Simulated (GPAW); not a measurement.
# Near-edge structure at the S K edge of S on a O site in AlWO4, part 2 of 2

Aim: near-edge spectra at the defect, next to it and farther off in S on a O site in AlWO4.

GPAW 26.7.0; X-ray absorption from dipole matrix elements to empty bands, plane-wave PAW LDA.

So far. Step 7 (Spectrum with XCH, Al atom 5): Main maxima below 24 eV (height): 2.0 eV (0.24), 6.2 eV (2.79) and 8.6 eV (2.15). A K edge sees empty p states on the absorber. Step 7 (Spectrum with XCH, Al atom 5): The total-energy difference is 1564.70 eV. One term is added: -13.88 eV, since the hole is spin-paired here and a spin-polarised one costs that much less in the free atom (computed apart). The photon energy is then 1550.82 eV. The tabulated edge of the element is 1559 eV.

### Step 8. Spectrum with XCH, Al atom 6

The absorber has 2 O at 1.84 Å, 2 O at 1.88 Å and 2 O at 1.90 Å (octahedral; 3.3 Å from the defect atom).

The input, xas.py:

```python
import numpy as np
from ase import Atoms
from ase.parallel import parprint, paropen
from gpaw import GPAW, PW, FermiDirac, Mixer, MixerDif, setup_paths
from gpaw.test import gen
setup_paths.insert(0, '.')
gen('Al', name='fch1s', xcname='LDA', corehole=(1, 0, 1), write_xml=True)
from gpaw.mpi import world
world.barrier()

atoms = Atoms('W4Al4SO15',
    cell=[[6.34346862, 0, 0],
     [0, -6.64345056, 0],
     [-3.17173431, 3.32172528, -5.64432692]],
    scaled_positions=[[0.869797, 0.865408, 0.7384815],
     [0.130586, 0.1262187, 0.2601317],
     [0.3573279, 0.3491068, 0.7140011],
     [0.642685, 0.6343951, 0.284614],
     [0.5007906, 0.0513889, 0.9992762],
     [0.7506754, 0.2437974, 0.5006125],
     [0.0001996, 0.4874926, 0.999305],
     [0.2493809, 0.7424971, 0.4979993],
     [0.4978704, 0.7254798, 0.999302],
     [0.7505996, 0.9668313, 0.5016051],
     [0.9996789, 0.1964106, 0.9992823],
     [0.2481236, 0.464531, 0.4969688],
     [0.4998723, 0.3121296, 0.9992656],
     [0.760327, 0.5298192, 0.520011],
     [0.0003491, 0.7928813, 0.9992616],
     [0.2393965, 0.0090496, 0.4785128],
     [0.5743957, 0.8869672, 0.7451743],
     [0.828503, 0.1410894, 0.2533851],
     [0.0732554, 0.3572859, 0.7463032],
     [0.3263401, 0.6102413, 0.2523706],
     [0.1712283, 0.8875481, 0.7451412],
     [0.4253804, 0.1417102, 0.253495],
     [0.673369, 0.3582679, 0.7467461],
     [0.9258956, 0.6107994, 0.2517484]],
    pbc=True)
atoms.calc = calc = GPAW(legacy_gpaw=True, mode=PW(450, force_complex_dtype=True), xc='LDA', setups={5: 'fch1s'},
    kpts={'size': (2, 2, 2), 'gamma': True}, occupations=FermiDirac(0.04),
    charge=-1, mixer=Mixer(0.1, 5, 50), maxiter=150,
    convergence={'density': 0.0001, 'eigenstates': 1e-6}, txt='scf.txt')
energy = atoms.get_potential_energy() + calc.get_reference_energy()
ef = calc.get_fermi_level()
out = dict(energy=energy, fermi=ef, forces=atoms.get_forces().tolist())
parprint(f'all-electron energy {energy:.4f} eV, Fermi level {ef:.4f} eV')
ev = np.array([[calc.get_eigenvalues(k, s) for k in range(len(calc.get_ibz_k_points()))] for s in range(calc.get_number_of_spins())])
out['homo'], out['lumo'], out['counts'] = ev[ev < ef].max(), ev[ev > ef].min(), sorted(set((ev < ef).sum((0, 2)).tolist()))
out['filled'] = (ev[:, 0] < ef).sum(1).tolist()

from ase.units import Ha
from gpaw.xas import dipole_matrix_elements
nb = int(calc.get_number_of_electrons() / 2) + 133
top, nb = nb, nb + 8 + nb // 12
nscf = calc.fixed_density(kpts={'size': (3, 3, 3), 'gamma': True}, nbands=nb,
    convergence={'bands': top, 'eigenstates': 5e-3}, maxiter=60, txt='nscf.txt')
cell = atoms.cell.array
ops = [cell.T @ U.T @ np.linalg.inv(cell.T) for U in nscf.wfs.kd.symmetry.op_scc]
filled = [82]  # bands filled in the ground state, by spin
E = np.arange(-6, 28, 0.1)
fwhm = np.interp(E, [4, 25], [0.9, 3.5])
Y, X, zero, highest = 0, 0, 1e9, 1e9
for spin in range(nscf.get_number_of_spins()):
    wfs = nscf.wfs
    mine = wfs.bd.get_slice()  # this rank's bands
    A = dipole_matrix_elements(wfs.setups[5])
    eps = np.zeros((wfs.kd.nibzkpts, nb))
    d = np.zeros((3, A.shape[1], wfs.kd.nibzkpts, nb), complex)
    for kpt in wfs.kpt_u:
        if kpt.s == spin and 5 in kpt.P_ani:
            eps[kpt.k, mine] = kpt.eps_n * Ha
            d[:, :, kpt.k, mine] = (kpt.weight * wfs.nspins / 2) ** 0.5 * np.inner(A, kpt.P_ani[5])
    world.sum(eps)
    world.sum(d)
    T = np.einsum('amkn,bmkn->abkn', d, d.conj()).real
    T = sum(np.einsum('ai,ijkn,bj->abkn', R, T, R) for R in ops) / len(ops)
    empty = np.ones_like(eps, bool) & (np.arange(nb) >= filled[spin])
    zero, highest = min(zero, eps[empty].min()), min(highest, eps[:, top - 1].min())
    lines = [(eps, T, empty)] if spin == 0 else lines + [(eps, T, empty)]
for eps, T, empty in lines:
    f = np.einsum('aakn->akn', T).reshape(3, -1)
    x = eps.ravel() - zero
    w = np.interp(x, E, fwhm) / 2.35482
    g = np.exp(-0.5 * ((E[:, None] - x) / w) ** 2) / (w * (2 * np.pi) ** 0.5)
    Y = Y + (f * empty.ravel()) @ g.T
    X = X + (f * ~empty.ravel()) @ g.T
out.update(E=E.round(2).tolist(), xas=Y.tolist(), xes=X.tolist(), zero=zero, valid=highest - zero, nk=len(eps), nb=nb)
for i in range(0, len(E), 10):
    parprint(f'{E[i]:7.2f}', *(f'{v:10.3e}' for v in Y[:, i]))
import json
with paropen('out.json', 'w') as f:
    json.dump(out, f)
```

Run with:

```sh
$ OMP_NUM_THREADS=1 mpirun -n 4 gpaw python xas.py
```

Wall time 2.8 min (4 MPI ranks of Intel Xeon Platinum 8559C (Emerald Rapids), shared host); peak memory 0.56 GiB; 11 min of CPU time.

The Al K spectrum, Al atom 6, excited-electron core hole (neutral cell) (energy from the bottom of the conduction band, which holds the excited electron; intensity scaled to a mean of 1 over the first 20 eV):

```csv
E (eV),isotropic,ε ∥ x,ε ∥ y,ε ∥ z
-2.0,0.00,0.00,0.00,0.00
-1.0,0.00,0.00,0.00,0.00
0.0,0.09,0.25,0.00,0.01
1.0,0.09,0.11,0.03,0.14
2.0,0.17,0.06,0.05,0.40
3.0,0.03,0.01,0.05,0.03
4.0,0.12,0.02,0.12,0.22
5.0,0.55,0.10,1.00,0.56
6.0,1.20,1.72,1.16,0.71
7.0,1.73,3.68,0.62,0.88
8.0,1.55,1.90,0.89,1.87
9.0,2.80,2.47,2.14,3.79
10.0,3.22,2.66,3.64,3.38
11.0,2.53,1.41,3.66,2.53
12.0,1.57,0.89,1.88,1.96
13.0,0.91,0.68,0.84,1.22
14.0,0.59,0.65,0.62,0.52
15.0,0.55,0.70,0.72,0.25
16.0,0.54,0.66,0.76,0.18
17.0,0.50,0.60,0.68,0.21
18.0,0.48,0.54,0.59,0.32
19.0,0.47,0.47,0.50,0.44
20.0,0.45,0.42,0.43,0.50
21.0,0.43,0.42,0.37,0.50
22.0,0.40,0.42,0.33,0.46
23.0,0.39,0.41,0.32,0.43
24.0,0.39,0.39,0.34,0.43
25.0,0.41,0.39,0.38,0.45
26.0,0.44,0.42,0.45,0.46
27.0,0.49,0.48,0.53,0.46
```

Main maxima below 24 eV (height): 1.7 eV (0.20), 6.8 eV (1.78) and 9.8 eV (3.25). 

The total-energy difference is 1564.62 eV. With the free-atom term of -13.88 eV for this edge, the photon energy is 1550.74 eV.

### Step 9. The sites side by side

```csv
atom,surroundings,onset shift (eV),energy of the highest intensity below 16 eV
5,"1 O at 1.73 Å, 4 O at 1.93 Å and 1 S at 2.17 Å (distorted octahedral; 2.2 Å from the defect atom)",+0.00,6.2
6,"2 O at 1.84 Å, 2 O at 1.88 Å and 2 O at 1.90 Å (octahedral; 3.3 Å from the defect atom)",-0.09,9.8
```

On one energy scale, from the first site's zero:

```csv
E (eV),atom 5,atom 6
-2.0,0.00,0.00
-1.0,0.00,0.00
0.0,0.08,0.10
1.0,0.11,0.11
2.0,0.24,0.15
3.0,0.10,0.03
4.0,0.45,0.15
5.0,0.99,0.60
6.0,2.70,1.28
7.0,1.57,1.68
8.0,1.82,1.63
9.0,2.06,2.89
10.0,1.56,3.20
11.0,1.32,2.45
12.0,1.06,1.51
13.0,0.89,0.87
14.0,0.85,0.58
15.0,0.86,0.55
16.0,0.83,0.53
17.0,0.81,0.49
18.0,0.77,0.48
19.0,0.65,0.47
20.0,0.49,0.45
21.0,0.39,0.42
22.0,0.35,0.40
23.0,0.35,0.39
24.0,0.37,0.39
25.0,0.40,0.41
26.0,0.45,0.45
27.0,0.52,0.49
```

### Step 10. Outcome

```json
{
 "absorber and edge": "S K, atom 9 of the ground-state input (counted from 1)",
 "surroundings": "1 Al at 2.17 Å and 2 W at 2.24 Å (distorted trigonal planar; the defect atom itself)",
 "highest intensity below 16 eV": "14.3 eV above the zero, height 2.02",
 "photon energy of the zero, with the added terms": "2456.1 eV (raw 2473.0 eV; LDA puts this hole about 9 eV below PBE, itself good to a few eV)"
}
```

What this shows: The S K edge of atom 9, with 1 Al at 2.17 Å and 2 W at 2.24 Å (distorted trigonal planar; the defect atom itself), has its highest intensity of the first 16 eV at 14.3 eV above the zero, near 2470 eV in photon energy (LDA puts this hole about 9 eV below PBE, itself good to a few eV), 2.0 times the mean level of the first 20 eV (Gaussian full width 0.9 eV up to 4 eV, rising linearly to 3.5 eV at 25 eV). The Al K spectra of the 2 sites differ in shape by up to 42 % r.m.s. after the best shift, and their zeros spread over 0.09 eV. At the S K edge of atom 9 polarisation matters most near 4.1 eV, where the curves differ by 4.3 on this scale. In so small a cell the defects form an ordered array, and no site is far from one. The holes are only 6.3 Å apart, so the shape is probably not converged with cell size; no larger cell was run here. The mesh is coarse (0.38 Å⁻¹ between points), so small maxima may be mesh ripples.

[Logs are printed without paths, hosts, clocks, repeated set-up lines and the standing remarks that a program may print on its own settings, such as how far it seeks lower states.]

[Hosts, paths, dates, database ids (printed as entryN), source tags and the programs' standing remarks are cut or masked in the printed files.]

[Lists of maxima count a maximum above −3 eV only where it reaches 4 % of the highest in the window and stands out from its surroundings by 2 % of it (1.5 % where it reaches 55 %); shoulders and weaker maxima are passed over, and of the rest the first, up to two pre-edge ones and the few strongest are named.]
